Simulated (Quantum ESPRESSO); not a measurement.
# Band extrema and thermoelectric coefficients of CaO (Lime), part 3 of 4

Wanted: the gap, valleys, effective masses and constant-relaxation-time transport of CaO (Lime).

Quantum ESPRESSO 7.5; DFT PBE, scalar-relativistic, plane waves, PseudoDojo norm-conserving pseudopotentials, table sr-pbe-0.4.1-standard.

So far, gap on the ground-state mesh (eV): step 2 (a first look on a coarse mesh) 3.66; step 3 (ground state) 3.66.

**4. Band mesh and path**

A mesh of 24×24×24 points at fixed density shows where the extrema lie and feeds the interpolation.

File nscf.in:

```
&CONTROL
  verbosity = 'high'
  calculation = 'nscf'
  prefix      = 'x'
  outdir      = './tmp'
  pseudo_dir  = './pseudo'
/
&SYSTEM
  nbnd = 16
  ibrav       = 0
  nat         = 2
  ntyp        = 2
  ecutwfc     = 84.0
  occupations = 'fixed'
/
&ELECTRONS
  diago_full_acc = .true.
  diago_thr_init = 1.0d-9
  conv_thr         = 1.0d-12
  mixing_beta      = 0.7
  electron_maxstep = 100
/
ATOMIC_SPECIES
 Ca     40.0780  Ca.upf
 O      15.9990  O.upf
CELL_PARAMETERS angstrom
     0.000000000    2.406500000    2.406500000
     2.406500000    0.000000000    2.406500000
     2.406500000    2.406500000    0.000000000
ATOMIC_POSITIONS crystal
 Ca     0.000000000   0.000000000   0.000000000
 O      0.500000000   0.500000000   0.500000000
K_POINTS automatic
 24 24 24 0 0 0
```

Started as:

```bash
> OMP_NUM_THREADS=1 mpirun -n 4 pw.x -nk 4 -in nscf.in > nscf.out
```

What it wrote:

```text
[banner, memory and clock lines left out]
Program PWSCF v.7.5

     Atomic positions and unit cell read from directory:
     ./tmp/x.save/

     Message from routine setup:
     using ibrav=0 with symmetry is DISCOURAGED, use correct ibrav instead

     G-vector sticks info

     bravais-lattice index     =            0
     lattice parameter (alat)  =       6.4313  a.u.
     unit-cell volume          =     188.0980 (a.u.)^3
     number of atoms/cell      =            2
     number of atomic types    =            2
     number of electrons       =        16.00
     number of Kohn-Sham states=           16
     kinetic-energy cutoff     =      84.0000  Ry
     charge density cutoff     =     336.0000  Ry
     Exchange-correlation= PBE
                           (   1   4   3   4   0   0   0)

     celldm(1)=   6.431314  celldm(2)=   0.000000  celldm(3)=   0.000000
     celldm(4)=   0.000000  celldm(5)=   0.000000  celldm(6)=   0.000000

     crystal axes: (cart. coord. in units of alat)
               a(1) = (   0.000000   0.707107   0.707107 )
               a(2) = (   0.707107   0.000000   0.707107 )
               a(3) = (   0.707107   0.707107   0.000000 )

     reciprocal axes: (cart. coord. in units 2 pi/alat)
               b(1) = ( -0.707107  0.707107  0.707107 )
               b(2) = (  0.707107 -0.707107  0.707107 )
               b(3) = (  0.707107  0.707107 -0.707107 )

     PseudoPot. # 1 for Ca read from file:
     ./pseudo/Ca.upf
     Pseudo is Norm-conserving + core correction, Zval = 10.0
     Using radial grid of 1766 points,  6 beta functions with:
                l(1) =   0
                l(2) =   0
                l(3) =   1
                l(4) =   1
                l(5) =   2
                l(6) =   2

     PseudoPot. # 2 for O  read from file:
     ./pseudo/O.upf
     Pseudo is Norm-conserving + core correction, Zval =  6.0
     Using radial grid of  936 points,  5 beta functions with:
                l(1) =   0
                l(2) =   0
                l(3) =   1
                l(4) =   1
                l(5) =   2

     atomic species   valence    mass     pseudopotential
     Ca               10.00    40.07800     Ca( 1.00)
     O                 6.00    15.99900     O ( 1.00)

     48 Sym. Ops., with inversion, found

   Cartesian axes

     site n.     atom                  positions (alat units)
         1        Ca     tau(   1) = (   0.0000000   0.0000000   0.0000000  )
         2        O      tau(   2) = (   0.7071068   0.7071068   0.7071068  )

   Crystallographic axes

     site n.     atom                  positions (cryst. coord.)
         1        Ca     tau(   1) = (  0.0000000  0.0000000  0.0000000  )
         2        O      tau(   2) = (  0.5000000  0.5000000  0.5000000  )

     number of k points=   413
                       cart. coord. in units 2pi/alat
        k(    1) = (   0.0000000   0.0000000   0.0000000), wk =   0.0001447
        k(    2) = (   0.0294628   0.0294628  -0.0294628), wk =   0.0011574
        k(    3) = (   0.0589256   0.0589256  -0.0589256), wk =   0.0011574
        k(    4) = (   0.0883883   0.0883883  -0.0883883), wk =   0.0011574
        k(    5) = (   0.1178511   0.1178511  -0.1178511), wk =   0.0011574
        k(    6) = (   0.1473139   0.1473139  -0.1473139), wk =   0.0011574
        [...]

                       cryst. coord.
        k(    1) = (   0.0000000   0.0000000   0.0000000), wk =   0.0001447
        k(    2) = (  -0.0000000  -0.0000000   0.0416667), wk =   0.0011574
        k(    3) = (  -0.0000000  -0.0000000   0.0833333), wk =   0.0011574
        k(    4) = (   0.0000000   0.0000000   0.1250000), wk =   0.0011574
        k(    5) = (  -0.0000000  -0.0000000   0.1666667), wk =   0.0011574
        k(    6) = (   0.0000000   0.0000000   0.2083333), wk =   0.0011574
        [...]

     Dense  grid:    19603 G-vectors     FFT dimensions: (  40,  40,  40)

     Dynamical RAM for                 wfc:       0.60 MB

     Dynamical RAM for     wfc (w. buffer):       0.60 MB

     Dynamical RAM for           str. fact:       0.60 MB

     Dynamical RAM for           local pot:       0.00 MB

     Dynamical RAM for          nlocal pot:       1.16 MB

     Dynamical RAM for                qrad:       2.94 MB

     Dynamical RAM for          rho,v,vnew:       2.36 MB

     Dynamical RAM for           G-vectors:       1.27 MB

     Dynamical RAM for          h,s,v(r/c):       0.05 MB

     Dynamical RAM for          <psi|beta>:       0.01 MB

     Dynamical RAM for                 psi:       1.19 MB

     Dynamical RAM for                hpsi:       1.19 MB

     Dynamical RAM for      wfcinit/wfcrot:       1.20 MB

     The potential is recalculated from file :
     ./tmp/x.save/charge-density

     Starting wfcs are    9 randomized atomic wfcs +    7 random wfcs

     Band Structure Calculation
     Davidson diagonalization with overlap

     Computing kpt #:     1  of   104 on this pool

     Computing kpt #:     2  of   104 on this pool

     Computing kpt #:     3  of   104 on this pool

     Computing kpt #:     4  of   104 on this pool

     Computing kpt #:     5  of   104 on this pool

     Computing kpt #:     6  of   104 on this pool

     Computing kpt #:     7  of   104 on this pool

     Computing kpt #:     8  of   104 on this pool

     Computing kpt #:     9  of   104 on this pool

     Computing kpt #:    10  of   104 on this pool

     Computing kpt #:    11  of   104 on this pool

     Computing kpt #:    12  of   104 on this pool

     Computing kpt #:    13  of   104 on this pool

     Computing kpt #:    14  of   104 on this pool

     Computing kpt #:    15  of   104 on this pool

     Computing kpt #:    16  of   104 on this pool

[...]
Computing kpt #:    97  of   104 on this pool

     Computing kpt #:    98  of   104 on this pool

     Computing kpt #:    99  of   104 on this pool

     Computing kpt #:   100  of   104 on this pool

     Computing kpt #:   101  of   104 on this pool

     Computing kpt #:   102  of   104 on this pool

     Computing kpt #:   103  of   104 on this pool

     Computing kpt #:   104  of   104 on this pool

     ethr =  1.00E-09,  avg # of iterations = 29.7

     End of band structure calculation

          k = 0.0000 0.0000 0.0000 (  2445 PWs)   bands (ev):

   -29.9285 -10.6889 -10.6889 -10.6889  -7.7172   7.7453   7.7453   7.7453
    12.4602  13.9727  13.9727  13.9727  15.4630  15.4630  22.7415  30.1083

          k = 0.0295 0.0295-0.0295 (  2433 PWs)   bands (ev):

   -29.9268 -10.7138 -10.6898 -10.6898  -7.6911   7.6778   7.7205   7.7205
    12.5450  13.9646  14.0025  14.0025  15.5054  15.5054  22.8171  29.9641

          k = 0.0589 0.0589-0.0589 (  2442 PWs)   bands (ev):

   -29.9219 -10.7845 -10.6925 -10.6925  -7.6170   7.4905   7.6491   7.6491
    12.7837  13.9459  14.0906  14.0906  15.6291  15.6291  23.0263  29.5888

          k = 0.0884 0.0884-0.0884 (  2463 PWs)   bands (ev):

   -29.9140 -10.8909 -10.6968 -10.6968  -7.5050   7.2183   7.5393   7.5393
    13.1384  13.9317  14.2334  14.2334  15.8247  15.8247  23.3152  29.1132

     [... levels at further points cut ...]
          k =-0.7071 0.3536 0.0000 (  2468 PWs)   bands (ev):

   -29.7978 -11.1007 -11.0965 -11.0965  -7.1084   6.4788   6.6927   6.6927
    14.0540  14.0540  16.1069  17.2473  17.6826  21.6063  21.8421  21.8421

     highest occupied, lowest unoccupied level (ev):     7.7453   11.4074

     XML data file, pseudopotentials, collected wavefunctions
```

Elapsed: 45 s, on 4 MPI ranks of Arm Neoverse V1, shared host; peak memory 0.08 GiB.

Numbers from this step:

| Quantity | Value |
| --- | --- |
| gap on the band mesh | 3.662 eV |

**5. Curvature at the band edges**

Central differences along 13 directions give the curvature at each extremum. Two step lengths are used, which the caption names.

bands.in, as its differences from nscf.in of step 4:

```diff
@@ -2,3 +2,3 @@
   verbosity = 'high'
-  calculation = 'nscf'
+  calculation = 'bands'
   prefix      = 'x'
@@ -32,3 +32,12 @@
  O      0.500000000   0.500000000   0.500000000
-K_POINTS automatic
- 24 24 24 0 0 0
+K_POINTS crystal
+ 159
+   0.000000000 -0.500000000 -0.500000000 1
+   0.000000000 -0.484679745 -0.484679745 1
+   0.015320255 -0.500000000 -0.484679745 1
+   0.015320255 -0.484679745 -0.500000000 1
+   0.010833056 -0.489166944 -0.478333888 1
+  -0.010833056 -0.489166944 -0.500000000 1
+   0.010833056 -0.478333888 -0.489166944 1
+  -0.010833056 -0.500000000 -0.489166944 1
+      [... 151 more points cut here ...]
```

Started as:

```bash
> OMP_NUM_THREADS=1 mpirun -n 4 pw.x -nk 4 -in bands.in > bands.out
```

What it wrote:

```text
[banner, memory and clock lines left out]
Program PWSCF v.7.5

     Atomic positions and unit cell read from directory:
     ./tmp/x.save/

     Message from routine setup:
     using ibrav=0 with symmetry is DISCOURAGED, use correct ibrav instead

     G-vector sticks info

     bravais-lattice index     =            0
     lattice parameter (alat)  =       6.4313  a.u.
     unit-cell volume          =     188.0980 (a.u.)^3
     number of atoms/cell      =            2
     number of atomic types    =            2
     number of electrons       =        16.00
     number of Kohn-Sham states=           16
     kinetic-energy cutoff     =      84.0000  Ry
     charge density cutoff     =     336.0000  Ry
     Exchange-correlation= PBE
                           (   1   4   3   4   0   0   0)

     celldm(1)=   6.431314  celldm(2)=   0.000000  celldm(3)=   0.000000
     celldm(4)=   0.000000  celldm(5)=   0.000000  celldm(6)=   0.000000

     crystal axes: (cart. coord. in units of alat)
               a(1) = (   0.000000   0.707107   0.707107 )
               a(2) = (   0.707107   0.000000   0.707107 )
               a(3) = (   0.707107   0.707107   0.000000 )

     reciprocal axes: (cart. coord. in units 2 pi/alat)
               b(1) = ( -0.707107  0.707107  0.707107 )
               b(2) = (  0.707107 -0.707107  0.707107 )
               b(3) = (  0.707107  0.707107 -0.707107 )

     PseudoPot. # 1 for Ca read from file:
     ./pseudo/Ca.upf
     Pseudo is Norm-conserving + core correction, Zval = 10.0
     Using radial grid of 1766 points,  6 beta functions with:
                l(1) =   0
                l(2) =   0
                l(3) =   1
                l(4) =   1
                l(5) =   2
                l(6) =   2

     PseudoPot. # 2 for O  read from file:
     ./pseudo/O.upf
     Pseudo is Norm-conserving + core correction, Zval =  6.0
     Using radial grid of  936 points,  5 beta functions with:
                l(1) =   0
                l(2) =   0
                l(3) =   1
                l(4) =   1
                l(5) =   2

     atomic species   valence    mass     pseudopotential
     Ca               10.00    40.07800     Ca( 1.00)
     O                 6.00    15.99900     O ( 1.00)

     48 Sym. Ops., with inversion, found

   Cartesian axes

     site n.     atom                  positions (alat units)
         1        Ca     tau(   1) = (   0.0000000   0.0000000   0.0000000  )
         2        O      tau(   2) = (   0.7071068   0.7071068   0.7071068  )

   Crystallographic axes

     site n.     atom                  positions (cryst. coord.)
         1        Ca     tau(   1) = (  0.0000000  0.0000000  0.0000000  )
         2        O      tau(   2) = (  0.5000000  0.5000000  0.5000000  )

     number of k points=   159
                       cart. coord. in units 2pi/alat
        k(    1) = (  -0.7071068   0.0000000   0.0000000), wk =   0.0125786
        k(    2) = (  -0.6854407  -0.0000000   0.0000000), wk =   0.0125786
        k(    3) = (  -0.7071068   0.0216661   0.0000000), wk =   0.0125786
        k(    4) = (  -0.7071068   0.0000000   0.0216661), wk =   0.0125786
        k(    5) = (  -0.6917865   0.0153203   0.0000000), wk =   0.0125786
        k(    6) = (  -0.6917865  -0.0153203   0.0000000), wk =   0.0125786
        [...]

                       cryst. coord.
        k(    1) = (   0.0000000  -0.5000000  -0.5000000), wk =   0.0125786
        k(    2) = (  -0.0000000  -0.4846797  -0.4846797), wk =   0.0125786
        k(    3) = (   0.0153203  -0.5000000  -0.4846797), wk =   0.0125786
        k(    4) = (   0.0153203  -0.4846797  -0.5000000), wk =   0.0125786
        k(    5) = (   0.0108331  -0.4891669  -0.4783339), wk =   0.0125786
        k(    6) = (  -0.0108331  -0.4891669  -0.5000000), wk =   0.0125786
        [...]

     Dense  grid:    19603 G-vectors     FFT dimensions: (  40,  40,  40)

     Dynamical RAM for                 wfc:       0.60 MB

     Dynamical RAM for     wfc (w. buffer):       0.60 MB

     Dynamical RAM for           str. fact:       0.60 MB

     Dynamical RAM for           local pot:       0.00 MB

     Dynamical RAM for          nlocal pot:       1.16 MB

     Dynamical RAM for                qrad:       2.94 MB

     Dynamical RAM for          rho,v,vnew:       2.36 MB

     Dynamical RAM for           G-vectors:       1.27 MB

     Dynamical RAM for          h,s,v(r/c):       0.05 MB

     Dynamical RAM for          <psi|beta>:       0.01 MB

     Dynamical RAM for                 psi:       1.19 MB

     Dynamical RAM for                hpsi:       1.19 MB

     Dynamical RAM for      wfcinit/wfcrot:       1.20 MB

     The potential is recalculated from file :
     ./tmp/x.save/charge-density

     Starting wfcs are    9 randomized atomic wfcs +    7 random wfcs

     Band Structure Calculation
     Davidson diagonalization with overlap

     Computing kpt #:     1  of    40 on this pool

     Computing kpt #:     2  of    40 on this pool

     Computing kpt #:     3  of    40 on this pool

     Computing kpt #:     4  of    40 on this pool

     Computing kpt #:     5  of    40 on this pool

     Computing kpt #:     6  of    40 on this pool

     Computing kpt #:     7  of    40 on this pool

     Computing kpt #:     8  of    40 on this pool

     Computing kpt #:     9  of    40 on this pool

     Computing kpt #:    10  of    40 on this pool

     Computing kpt #:    11  of    40 on this pool

     Computing kpt #:    12  of    40 on this pool

     Computing kpt #:    13  of    40 on this pool

     Computing kpt #:    14  of    40 on this pool

     Computing kpt #:    15  of    40 on this pool

     Computing kpt #:    16  of    40 on this pool

[...]
Computing kpt #:    33  of    40 on this pool

     Computing kpt #:    34  of    40 on this pool

     Computing kpt #:    35  of    40 on this pool

     Computing kpt #:    36  of    40 on this pool

     Computing kpt #:    37  of    40 on this pool

     Computing kpt #:    38  of    40 on this pool

     Computing kpt #:    39  of    40 on this pool

     Computing kpt #:    40  of    40 on this pool

     ethr =  1.00E-09,  avg # of iterations = 36.4

     End of band structure calculation

          k =-0.7071 0.0000 0.0000 (  2450 PWs)   bands (ev):

   -29.7988 -11.2772 -10.9116 -10.9116  -7.4813   6.4460   7.3714   7.3714
    11.4074  15.7682  16.6136  17.2417  17.2417  18.9641  21.1645  25.6430

          k =-0.6854-0.0000 0.0000 (  2450 PWs)   bands (ev):

   -29.7990 -11.2776 -10.9111 -10.9111  -7.4783   6.4405   7.3714   7.3714
    11.4117  15.7637  16.6105  17.2363  17.2363  18.9472  21.2018  25.6448

          k =-0.7071 0.0217 0.0000 (  2450 PWs)   bands (ev):

   -29.7987 -11.2764 -10.9135 -10.9125  -7.4777   6.4466   7.3623   7.3660
    11.4212  15.7745  16.6215  17.2135  17.2417  18.9903  21.1657  25.5594

          k =-0.7071 0.0000 0.0217 (  2450 PWs)   bands (ev):

   -29.7987 -11.2764 -10.9135 -10.9125  -7.4777   6.4466   7.3623   7.3660
    11.4212  15.7745  16.6215  17.2135  17.2417  18.9903  21.1657  25.5594

     [... levels at further points cut ...]
          k =-0.6821-0.0250-0.0250 (  2452 PWs)   bands (ev):

   -29.7991 -11.2757 -10.9195 -10.9096  -7.4680   6.4403   7.3435   7.3608
    11.4498  15.7790  16.6305  17.1718  17.2248  19.0088  21.2171  25.4365

     XML data file, pseudopotentials, collected wavefunctions
```

Elapsed: 19 s, on 4 MPI ranks; peak memory 0.08 GiB; 76 s of CPU time.

Numbers from this step:

```yaml
gap: 3.662 eV
least_direct_gap_at_the_extrema: 4.036 eV
```

Principal masses from central differences at 0.008 and 0.03 1/Å; none where several bands meet, where no mass tensor could be fitted or where the gap at the point is too small for a parabola; 0.04 and 0.08 1/Å away from Γ, extrapolated to zero step, since the plane-wave count jumps with k. Band extrema:

```csv
band,point,k1,k2,k3,valleys in the zone,degeneracy,E - E_VBM (eV),direct gap there (eV),m1 (m_e),m2 (m_e),m3 (m_e),DOS mass of one valley (m_e),conductivity mass (m_e),non-parabolicity (1/eV)
conduction,X,0,0.5,0.5,3,1,3.662,4.036,0.44,0.44,1.42,0.651,0.572,-
valence,Γ,0,0,0,1,3,0,4.715,-,-,-,-,-,-
valence,X,0,0.5,0.5,3,2,-0.3739,4.036,-,-,-,-,-,-
```

Cartesian directions of the cell. Directional masses, by row:

```csv
band,point,branch from the edge,offset from the edge (eV),m along 100 (m_e),m along 010 (m_e),m along 001 (m_e),m along 110 (m_e),m along 101 (m_e),m along 011 (m_e),m along 111 (m_e)
conduction,X,1,0,1.42,0.44,0.44,0.672,0.672,0.44,0.572
valence,Γ,1,0,2.88,2.88,2.88,2.87,2.87,2.87,1.35
valence,Γ,2,0,2.88,2.88,2.88,1.07,1.07,1.07,1.35
valence,Γ,3,0,0.357,0.357,0.357,0.452,0.452,0.452,0.496
valence,X,1,0,-,1.12,1.12,2.23,2.23,1.53,2.29
valence,X,2,0,-,0.667,0.667,1.33,1.33,0.574,0.86
```

The band alignment (eV, zero at the valence-band maximum):

```csv
,energy (eV)
conduction X,3.66
valence Γ,0.00
valence Γ,0.00
valence Γ,0.00
valence X,-0.37
valence X,-0.37
```

The refined gap is 3.662 eV, within a few meV of the value on the ground-state mesh. The valence top is threefold here, which spin–orbit coupling would split.

[end of part 3 of 4]

[Launcher and loader lines and one remark on files are left out of these logs.]

[Logs are printed without paths, hosts, clocks, repeated set-up lines and the standing remarks that a program may print on its own settings, such as how far it seeks lower states.]

[Hosts, paths, dates, database ids (printed as entryN), source tags and the programs' standing remarks are cut or masked in the printed files.]
